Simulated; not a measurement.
Computed results, one entry a study.

```xyz
2
Lattice="3.177 0.000 0.000 0.000 3.177 0.000 0.000 0.000 3.177" Properties=species:S:1:pos:R:3 pbc="T T T" subject="AlAu (Pm-3m): relaxing the cell for a phonon run" method="DFT PBEsol, scalar-relativistic, plane waves, PAW; PAW set soft_1" program="unnamed code" settings_of_one_run="cutoff 420 eV, 16×16×16 k-mesh, Methfessel-Paxton occupations, smearing width 0.2 eV, PAW set soft 1" cost="3 runs, 6.1 s in all on 4 threads of Intel Xeon 6975P-C (Granite Rapids), shared host (the runs of this entry)" notes="Spin-orbit coupling is left out, which can matter for the heavy elements here. The PAW files were made for PBE and serve the other functionals too." space_group_after_relaxation_within_0p01_a="Pm-3m" lattice_constant_a="3.177 Å" lattice_constant_b="3.177 Å" lattice_constant_c="3.177 Å" volume_per_atom="16.0 Å³"
Al    0.000    0.000    0.000
Au    1.589    1.589    1.589
```

[Logs are printed without paths, hosts, clocks, repeated set-up lines and the standing remarks that a program may print on its own settings, such as how far it seeks lower states.]

[Hosts, paths, dates, database ids (printed as entryN), source tags and the programs' standing remarks are cut or masked in the printed files.]
